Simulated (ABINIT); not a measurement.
**Beyond one shot: SiC (P6_3mc)**

How far does self-consistency move the gap of SiC (P6_3mc)?

Program: ABINIT 10.8.3. Level of theory: PBE and many-body steps on it, plane waves. Results are calculated unless marked as measured.

**Experimental background.**

- Gap 3.03 eV: indirect gap, experimental literature value; quoted from earlier experiment; bulk crystal (quoted in “Charge spill-out and work function of few-layer graphene on SiC(0001)”, 2018, arxiv:1806.04908).

- Gap 3 eV: optical absorption onset, approximate; UV-Vis-NIR transmission; bulk crystal (400 micron semi-insulating 6H-SiC wafer) (“Effects of energetic ion irradiation on WSe2/SiC heterostructures”, 2017, pmc:5482891).

- Gap 3.02 eV: band gap at cryogenic temperature; bulk crystal (literature value) (quoted in “Silicon carbide diodes for neutron detection”, 2020, arxiv:2009.14696).

Report form: the programs' logs are mostly left out.

## (1) Starting point

The structure is hexagonal, space group P6_3mc (No. 186). The conventional cell has a = 3.077 Å, b = 3.077 Å, c = 15.098 Å, α = 90.00°, β = 90.00°, γ = 120.00°. Nearest to Si lie 4 C at 1.88 to 1.89 Å. Si has 4 C at 1.88 to 1.89 Å nearest. Si has 4 C at 1.89 Å nearest. Nearest to C lie 4 Si at 1.88 to 1.89 Å. C has 4 Si at 1.89 Å nearest. Farther neighbours are not listed.

The cell and positions are those that the Materials Project relaxed with its own functionals (PBE, PBE+U or r2SCAN), kept fixed.

## (2) Empty states on the mesh, 3×3×1 mesh, 233 bands

This step: ABINIT 10.8.3; DFT, PBE, plane waves, norm-conserving pseudopotentials.

The sums over transitions need many empty states on a uniform mesh; this step solves for them.

Contents of run.abi:

```
acell 3*1.0 Angstrom
rprim 
  3.076621010229 -0.000000000007 0.000000000000
  -1.538310505109 2.664431952678 0.000000000000
  0.000000000000 0.000000000000 15.098084320000
ntypat 2
znucl 14 6
natom 12
typat 1 1 1 1 1 1 2 2 2 2 2 2
xred 
  0.333333333333 0.666666666667 0.832986150000
  0.666666666667 0.333333333333 0.332986150000
  0.666666666667 0.333333333333 0.666500600000
  0.333333333333 0.666666666667 0.166500600000
  0.000000000000 0.000000000000 0.499729420000
  0.000000000000 0.000000000000 0.999729420000
  0.000000000000 0.000000000000 0.874366410000
  0.000000000000 0.000000000000 0.374366410000
  0.333333333333 0.666666666667 0.707996780000
  0.666666666667 0.333333333333 0.207996780000
  0.666666666667 0.333333333333 0.541521640000
  0.333333333333 0.666666666667 0.041521640000
pp_dirpath "pseudos"
pseudos "Si.upf, C.upf"
ecut 37
ngkpt 3 3 1
nshiftk 1
shiftk 0 0 0
kptopt 1
chksymbreak 0
iscf -2
irdden 1
istwfk *1
nband 233
nbdbuf 20
tolwfr 1e-09
nstep 60
prtvol 0
indata_prefix "in"
outdata_prefix "out"
tmpdata_prefix "tmp"
```

On the command line:

```console
> OMP_NUM_THREADS=2 mpirun -n 3 abinit run.abi > log
```

Wall time 61 s (3 MPI ranks of Arm Neoverse V2, shared host); peak memory 0.39 GiB; 4.6 min of CPU time.

Numbers from this step:

```
gap                                                           : 2.828 eV
k of the valence top                                          : 0, 0, 0
k of the conduction bottom                                    : 0.3333, 0, 0
least direct gap                                              : 3.654 eV
k points computed                                             : 3
lowest point of the top converged band, above the valence top : 64.7607 eV
```

On this mesh the gap is 2.828 eV.

The density comes from a self-consistent run that is not shown.

## (3) Screening, 3×3×1 mesh, 213 bands, screening to 130.6 eV

The RPA dielectric matrix is built and inverted for each q.

This step: RPA screening on PBE, plane waves, norm-conserving pseudopotentials.

run.abi: that of step 2 with these lines changed.

```diff
@@ -30,10 +30,11 @@
 chksymbreak 0
-iscf -2
-irdden 1
 istwfk *1
-nband 233
-nbdbuf 20
-tolwfr 1e-09
-nstep 60
-prtvol 0
+occopt 1
+irdwfk 1
+optdriver 3
+nband 213
+ecuteps 4.8
+inclvkb 2
+awtr 1
+symchi 1
 indata_prefix "in"
```

On the command line:

```console
> OMP_NUM_THREADS=1 mpirun -n 8 abinit run.abi > log
```

The job ended after 29 s (8 MPI ranks; peak memory 2.4 GiB).

Numbers from this step:

| Quantity | Value |
| --- | --- |
| ε∞ with local fields, on this mesh, along the program's q direction | 9.778 |
| the same without local fields | 10.68 |
| plasma frequency | 23.12 eV |
| plane waves in the screening matrix | 407 |

Local fields lower ε∞ by 8 %. On a Γ-centred mesh this coarse the value itself is usually too large, while a short band sum pulls it down.

## (4) G0W0

The self-energy is evaluated for the states that the input lists, and the levels follow from it, in one-shot runs by the linearised quasiparticle equation.

This step: G0W0 on PBE, plane waves, norm-conserving pseudopotentials.

run.abi: that of step 3 with these lines changed.

```diff
@@ -33,8 +33,17 @@
 irdwfk 1
-optdriver 3
+optdriver 4
 nband 213
+gwcalctyp 0
+ecutsigx 37
+symsigma 1
+nkptgw 2
+kptgw 
+  0.0000000000 0.0000000000 0.0000000000
+  0.3333333333 0.0000000000 0.0000000000
+bdgw 
+  23 26
+  23 26
 ecuteps 4.8
-inclvkb 2
-awtr 1
-symchi 1
+irdscr 1
+ppmodel 1
 indata_prefix "in"
```

The job ended after 11 s (8 MPI ranks; peak memory 1.5 GiB).

Numbers from this step:

- G0W0 gap on the points computed: 3.467 eV
- starting gap on the mesh: 2.828 eV
- k of the valence top: 0, 0, 0
- k of the conduction bottom: 0.3333, 0, 0
- Z at the valence top: 0.791
- Z at the conduction bottom: 0.814
- least direct G0W0 gap on the computed points: 4.407 eV

The gap on the mesh goes from 2.83 eV to 3.47 eV, a correction of +0.64 eV.

## (5) evGW0, cycle 1

This step: evGW0 on PBE, plane waves, norm-conserving pseudopotentials.

run.abi: that of step 4 with these lines changed.

```diff
@@ -35,6 +35,6 @@
 nband 213
-gwcalctyp 0
+gwcalctyp 10
 ecutsigx 37
 symsigma 1
-nkptgw 2
+nkptgw 3
 kptgw 
@@ -42,5 +42,7 @@
   0.3333333333 0.0000000000 0.0000000000
+  0.3333333333 0.3333333333 0.0000000000
 bdgw 
-  23 26
-  23 26
+  1 37
+  1 37
+  1 37
 ecuteps 4.8
```

Run time: 89 s. Hardware: 8 MPI ranks; peak memory 3.4 GiB; 12 min of CPU time.

This step gave:

```
quasiparticle gap on the points computed              : 3.572 eV
gap of the density functional on the mesh             : 2.828 eV
k of the valence top                                  : 0, 0, 0
k of the conduction bottom                            : 0.3333, 0, 0
Z at the valence top                                  : 0.791
Z at the conduction bottom                            : 0.814
least direct quasiparticle gap on the computed points : 4.597 eV
```

Against G0W0 in ABINIT (3×3×1 mesh, 213 bands, screening to 130.6 eV, Godby-Needs plasmon pole), the gap moves by +0.105 eV. This first cycle still uses the starting levels; it takes the full correction, at all points of the mesh, and its linearised value is 3.433 eV, which differs from the one-shot value, so the two runs differ in points or set-up as well.

## (6) evGW0, cycle 2

The corrected levels of the last cycle go back in.

run.abi: that of step 5 with these lines changed.

```diff
@@ -50,2 +50,3 @@
 ppmodel 1
+irdqps 1
 indata_prefix "in"
```

Wall time 89 s (8 MPI ranks); peak memory 3.4 GiB; 12 min of CPU time.

Numbers from this step:

* quasiparticle gap on the points computed: 3.544 eV
* gap of the density functional on the mesh: 2.828 eV
* k of the valence top: 0, 0, 0
* k of the conduction bottom: 0.3333, 0, 0
* least direct quasiparticle gap on the computed points: 4.539 eV

Against the cycle before, the gap moves by −0.028 eV.

## (7) evGW0, cycle 3

run.abi is that of step 6.

Elapsed: 90 s, on 8 MPI ranks; peak memory 3.4 GiB.

Numbers from this step:

```
quasiparticle gap on the points computed              : 3.540 eV
gap of the density functional on the mesh             : 2.828 eV
k of the valence top                                  : 0, 0, 0
k of the conduction bottom                            : 0.3333, 0, 0
least direct quasiparticle gap on the computed points : 4.539 eV
```

Against the cycle before, the gap moves by −0.004 eV.

## (8) Screening, 3×3×1 mesh, 213 bands, screening to 130.6 eV

This step: RPA screening on PBE, plane waves, norm-conserving pseudopotentials.

run.abi: that of step 7 with these lines changed.

```diff
@@ -33,20 +33,13 @@
 irdwfk 1
-optdriver 4
+optdriver 3
 nband 213
+ecuteps 4.8
+inclvkb 2
+awtr 1
+symchi 1
 gwcalctyp 10
-ecutsigx 37
-symsigma 1
-nkptgw 3
-kptgw 
-  0.0000000000 0.0000000000 0.0000000000
-  0.3333333333 0.0000000000 0.0000000000
-  0.3333333333 0.3333333333 0.0000000000
-bdgw 
-  1 37
-  1 37
-  1 37
-ecuteps 4.8
-irdscr 1
-ppmodel 1
-irdqps 1
+mbpt_sciss 0.957 eV
+nqptdm 1
+qptdm 
+  0 0 0
 indata_prefix "in"
```

Run time: 24 s. Hardware: 8 MPI ranks; peak memory 2.4 GiB; 3.1 min of CPU time.

This step gave:

```yaml
eps_infinity_with_local_fields_on_this_mesh_along_the_program_s_q_direction: 8.740
the_same_without_local_fields: 9.473
plasma_frequency: 23.12 eV
plane_waves_in_the_screening_matrix: 407
```

This screening uses the functional's bands under a rigid shift, the mean opening of the cycle before.

## (9) Screening, 3×3×1 mesh, 213 bands, screening to 130.6 eV

This step: RPA screening on PBE from quasiparticle energies, plane waves, norm-conserving pseudopotentials.

run.abi: that of step 8 with these lines changed.

```diff
@@ -39,7 +39,8 @@
 symchi 1
+irdqps 1
 gwcalctyp 10
-mbpt_sciss 0.957 eV
-nqptdm 1
+nqptdm 2
 qptdm 
-  0 0 0
+  0.3333333333 0.0000000000 0.0000000000
+  0.3333333333 0.3333333333 0.0000000000
 indata_prefix "in"
```

Contents of mrgscr.stdin:

```
2
merged
q0_SCR
out_SCR
1
```

On the command line:

```console
> OMP_NUM_THREADS=1 mpirun -n 8 abinit run.abi > log; mrgscr < mrgscr.stdin
```

The job ended after 9.4 s (8 MPI ranks; peak memory 1.5 GiB).

This step gave:

- plasma frequency: 23.12 eV
- plane waves in the screening matrix: 407

This screening reads the quasiparticle levels of the cycle before.

## (10) evGW, cycle 1

This step: evGW on PBE, plane waves, norm-conserving pseudopotentials.

run.abi: that of step 9 with these lines changed.

```diff
@@ -33,14 +33,20 @@
 irdwfk 1
-optdriver 3
+optdriver 4
 nband 213
-ecuteps 4.8
-inclvkb 2
-awtr 1
-symchi 1
-irdqps 1
 gwcalctyp 10
-nqptdm 2
-qptdm 
+ecutsigx 37
+symsigma 1
+nkptgw 3
+kptgw 
+  0.0000000000 0.0000000000 0.0000000000
   0.3333333333 0.0000000000 0.0000000000
   0.3333333333 0.3333333333 0.0000000000
+bdgw 
+  1 37
+  1 37
+  1 37
+ecuteps 4.8
+irdscr 1
+ppmodel 1
+irdqps 1
 indata_prefix "in"
```

On the command line:

```console
> OMP_NUM_THREADS=1 mpirun -n 8 abinit run.abi > log
```

Wall time 90 s (8 MPI ranks); peak memory 3.4 GiB; 12 min of CPU time.

This step gave:

```
quasiparticle gap on the points computed              : 3.686 eV
gap of the density functional on the mesh             : 2.828 eV
k of the valence top                                  : 0, 0, 0
k of the conduction bottom                            : 0.3333, 0, 0
least direct quasiparticle gap on the computed points : 4.697 eV
```

Against G0W0 in ABINIT (3×3×1 mesh, 213 bands, screening to 130.6 eV, Godby-Needs plasmon pole), the gap moves by +0.219 eV.

## (11) Screening, 3×3×1 mesh, 213 bands, screening to 130.6 eV

This step: RPA screening on PBE, plane waves, norm-conserving pseudopotentials.

run.abi: that of step 10 with these lines changed.

```diff
@@ -33,20 +33,13 @@
 irdwfk 1
-optdriver 4
+optdriver 3
 nband 213
+ecuteps 4.8
+inclvkb 2
+awtr 1
+symchi 1
 gwcalctyp 10
-ecutsigx 37
-symsigma 1
-nkptgw 3
-kptgw 
-  0.0000000000 0.0000000000 0.0000000000
-  0.3333333333 0.0000000000 0.0000000000
-  0.3333333333 0.3333333333 0.0000000000
-bdgw 
-  1 37
-  1 37
-  1 37
-ecuteps 4.8
-irdscr 1
-ppmodel 1
-irdqps 1
+mbpt_sciss 1.118 eV
+nqptdm 1
+qptdm 
+  0 0 0
 indata_prefix "in"
```

It took 24 s on 8 MPI ranks; peak memory 2.4 GiB; 3.1 min of CPU time.

Numbers from this step:

```yaml
eps_infinity_with_local_fields_on_this_mesh_along_the_program_s_q_direction: 8.59
the_same_without_local_fields: 9.3
plasma_frequency: 23.12 eV
plane_waves_in_the_screening_matrix: 407
```

This screening uses the functional's bands under a rigid shift, the mean opening of the cycle before.

## (12) Screening, 3×3×1 mesh, 213 bands, screening to 130.6 eV

This step: RPA screening on PBE from quasiparticle energies, plane waves, norm-conserving pseudopotentials.

run.abi: that of step 11 with these lines changed.

```diff
@@ -39,7 +39,8 @@
 symchi 1
+irdqps 1
 gwcalctyp 10
-mbpt_sciss 1.118 eV
-nqptdm 1
+nqptdm 2
 qptdm 
-  0 0 0
+  0.3333333333 0.0000000000 0.0000000000
+  0.3333333333 0.3333333333 0.0000000000
 indata_prefix "in"
```

mrgscr.stdin is that of step 9.

On the command line:

```console
> OMP_NUM_THREADS=1 mpirun -n 8 abinit run.abi > log; mrgscr < mrgscr.stdin
```

The job ended after 9.4 s (8 MPI ranks; peak memory 1.5 GiB; 74 s of CPU time).

Numbers from this step:

```
plasma frequency                    : 23.12 eV
plane waves in the screening matrix : 407
```

This screening reads the quasiparticle levels of the cycle before.

## (13) evGW, cycle 2

This step: evGW on PBE, plane waves, norm-conserving pseudopotentials.

run.abi: that of step 12 with these lines changed.

```diff
@@ -33,14 +33,20 @@
 irdwfk 1
-optdriver 3
+optdriver 4
 nband 213
-ecuteps 4.8
-inclvkb 2
-awtr 1
-symchi 1
-irdqps 1
 gwcalctyp 10
-nqptdm 2
-qptdm 
+ecutsigx 37
+symsigma 1
+nkptgw 3
+kptgw 
+  0.0000000000 0.0000000000 0.0000000000
   0.3333333333 0.0000000000 0.0000000000
   0.3333333333 0.3333333333 0.0000000000
+bdgw 
+  1 37
+  1 37
+  1 37
+ecuteps 4.8
+irdscr 1
+ppmodel 1
+irdqps 1
 indata_prefix "in"
```

On the command line:

```console
> OMP_NUM_THREADS=1 mpirun -n 8 abinit run.abi > log
```

Run time: 90 s. Hardware: 8 MPI ranks; peak memory 3.4 GiB.

This step gave:

```
quasiparticle gap on the points computed              : 3.698 eV
gap of the density functional on the mesh             : 2.828 eV
k of the valence top                                  : 0, 0, 0
k of the conduction bottom                            : 0.3333, 0, 0
least direct quasiparticle gap on the computed points : 4.71 eV
```

Against the cycle before, the gap moves by +0.012 eV.

## (14) Screening, 3×3×1 mesh, 213 bands, screening to 130.6 eV

This step: RPA screening on PBE, plane waves, norm-conserving pseudopotentials.

run.abi: that of step 13 with these lines changed.

```diff
@@ -33,20 +33,13 @@
 irdwfk 1
-optdriver 4
+optdriver 3
 nband 213
+ecuteps 4.8
+inclvkb 2
+awtr 1
+symchi 1
 gwcalctyp 10
-ecutsigx 37
-symsigma 1
-nkptgw 3
-kptgw 
-  0.0000000000 0.0000000000 0.0000000000
-  0.3333333333 0.0000000000 0.0000000000
-  0.3333333333 0.3333333333 0.0000000000
-bdgw 
-  1 37
-  1 37
-  1 37
-ecuteps 4.8
-irdscr 1
-ppmodel 1
-irdqps 1
+mbpt_sciss 1.132 eV
+nqptdm 1
+qptdm 
+  0 0 0
 indata_prefix "in"
```

Wall time 24 s (8 MPI ranks); peak memory 2.4 GiB; 3.1 min of CPU time.

This step gave:

- ε∞ with local fields, on this mesh, along the program's q direction: 8.577
- the same without local fields: 9.285
- plasma frequency: 23.12 eV
- plane waves in the screening matrix: 407

This screening uses the functional's bands under a rigid shift, the mean opening of the cycle before.

## (15) Screening, 3×3×1 mesh, 213 bands, screening to 130.6 eV

This step: RPA screening on PBE from quasiparticle energies, plane waves, norm-conserving pseudopotentials.

run.abi: that of step 14 with these lines changed.

```diff
@@ -39,7 +39,8 @@
 symchi 1
+irdqps 1
 gwcalctyp 10
-mbpt_sciss 1.132 eV
-nqptdm 1
+nqptdm 2
 qptdm 
-  0 0 0
+  0.3333333333 0.0000000000 0.0000000000
+  0.3333333333 0.3333333333 0.0000000000
 indata_prefix "in"
```

mrgscr.stdin is that of step 12.

On the command line:

```console
> OMP_NUM_THREADS=1 mpirun -n 8 abinit run.abi > log; mrgscr < mrgscr.stdin
```

Wall time 9.4 s (8 MPI ranks); peak memory 1.5 GiB.

Numbers from this step:

| Property | Result |
| --- | --- |
| plasma frequency | 23.12 eV |
| plane waves in the screening matrix | 407 |

This screening reads the quasiparticle levels of the cycle before.

## (16) evGW, cycle 3

This step: evGW on PBE, plane waves, norm-conserving pseudopotentials.

run.abi: that of step 15 with these lines changed.

```diff
@@ -33,14 +33,20 @@
 irdwfk 1
-optdriver 3
+optdriver 4
 nband 213
-ecuteps 4.8
-inclvkb 2
-awtr 1
-symchi 1
-irdqps 1
 gwcalctyp 10
-nqptdm 2
-qptdm 
+ecutsigx 37
+symsigma 1
+nkptgw 3
+kptgw 
+  0.0000000000 0.0000000000 0.0000000000
   0.3333333333 0.0000000000 0.0000000000
   0.3333333333 0.3333333333 0.0000000000
+bdgw 
+  1 37
+  1 37
+  1 37
+ecuteps 4.8
+irdscr 1
+ppmodel 1
+irdqps 1
 indata_prefix "in"
```

On the command line:

```console
> OMP_NUM_THREADS=1 mpirun -n 8 abinit run.abi > log
```

The job ended after 90 s (8 MPI ranks; peak memory 3.4 GiB).

This step gave:

```yaml
quasiparticle_gap_on_the_points_computed: 3.699 eV
gap_of_the_density_functional_on_the_mesh: 2.828 eV
k_of_the_valence_top: 0, 0, 0
k_of_the_conduction_bottom: 0.3333, 0, 0
least_direct_quasiparticle_gap_on_the_computed_points: 4.711 eV
```

Against the cycle before, the gap moves by +0.001 eV.

## (17) The runs together

Times are wall times on 8 MPI ranks of Arm Neoverse V2, shared host, good to a factor of about two. A run's time includes the screening step that it read.

```
           run   mesh  bands  screening cutoff (eV)  DFT gap (eV)  gap on the mesh (eV)  direct (eV)  ε∞ used   time
          G0W0  3×3×1    213                  130.6         2.828                 3.467        4.407     9.78   39 s
evGW0, cycle 1  3×3×1    213                  130.6         2.828                 3.572        4.597     9.78  2 min
evGW0, cycle 2  3×3×1    213                  130.6         2.828                 3.544        4.539     9.78  2 min
evGW0, cycle 3  3×3×1    213                  130.6         2.828                 3.540        4.539     9.78  2 min
 evGW, cycle 1  3×3×1    213                  130.6         2.828                 3.686        4.697     8.74  2 min
 evGW, cycle 2  3×3×1    213                  130.6         2.828                 3.698        4.710     8.59  2 min
 evGW, cycle 3  3×3×1    213                  130.6         2.828                 3.699        4.711     8.58  2 min
```

## (18) Outcome

```
G0W0           : 3.467 eV
evGW0, cycle 1 : 3.572 eV
evGW0, cycle 2 : 3.544 eV
evGW0, cycle 3 : 3.540 eV
evGW, cycle 1  : 3.686 eV
evGW, cycle 2  : 3.698 eV
evGW, cycle 3  : 3.699 eV
known limits   : not at the basis limit; coarse k mesh
```

In words: Only the bands that the input lists are updated; the others, empty or deep, keep the functional's energies or take a rigid shift. The evGW loop starts from the last levels of evGW0, so its cycles and time come on top of those. evGW0 ends at 3.54 eV, +0.07 eV from G0W0, after 3 cycles that took 4.5 min beside the first screening; the last moved the gap by 0.004 eV. evGW ends at 3.70 eV, +0.23 eV from G0W0, after 3 cycles that took 6.1 min beside the first screening; the last moved the gap by 0.001 eV. The first cycle of evGW0 takes the full correction, without the factor Z, so it overshoots the one-shot value. Against experiment, by evGW, cycle 3: the gap of 3.70 eV lies +0.67 eV from the measured 3.03 eV (indirect, quoted 2018); the gap of 3.70 eV lies +0.70 eV from the measured 3 eV (optical, 2017); the gap of 3.70 eV lies +0.68 eV from the measured 3.02 eV (kind not stated, quoted 2020). An exciton line or allowed optical edge lies below the quasiparticle gap by the binding energy; a forbidden edge can push the onset above it. These are gaps on the mesh, at modest bands and cutoff. The calculation has static nuclei and no excitons; a measured gap holds zero-point and thermal motion, which mostly lowers it. Bands and cutoff are finite, so the gap is not at the basis limit. The miss can reach some tenths of an eV and take either sign; the mesh is an error of its own. In the G0W0 runs levels were corrected at 2 k points alone, so a gap called «on the mesh» is the least over those, and an edge elsewhere would be missed. A denser mesh or path gives a starting gap of 2.02 eV: the GW mesh misses a band edge, so its gaps are not the fundamental one. The 3×3×1 mesh is coarse for this cell, which bears on the long-range parts of exchange and screening. In the updated screening the q = 0 part is built from Kohn-Sham bands under a rigid shift, the other q from the quasiparticle levels.

[Paths, hosts, dates, memory and timing lines, banners, echoed tables and standing remarks are left out of the program output.]

[Logs are printed without paths, hosts, clocks, repeated set-up lines and the standing remarks that a program may print on its own settings, such as how far it seeks lower states.]

[Runs of the session that timed out or met a known fault of the program may be left out.]

[Hosts, paths, dates, database ids (printed as entryN), source tags and the programs' standing remarks are cut or masked in the printed files.]

[G0W0 gaps are taken among the corrected bands and points alone; a level outside them can change the order at an edge.]

[Where the unnamed code stands beside ABINIT at settings called matched, ABINIT's density can come from a denser mesh and the files from another edition; pairs whose starting gaps differed by over 0.03 eV were left out, so agreement reads better than it is.]
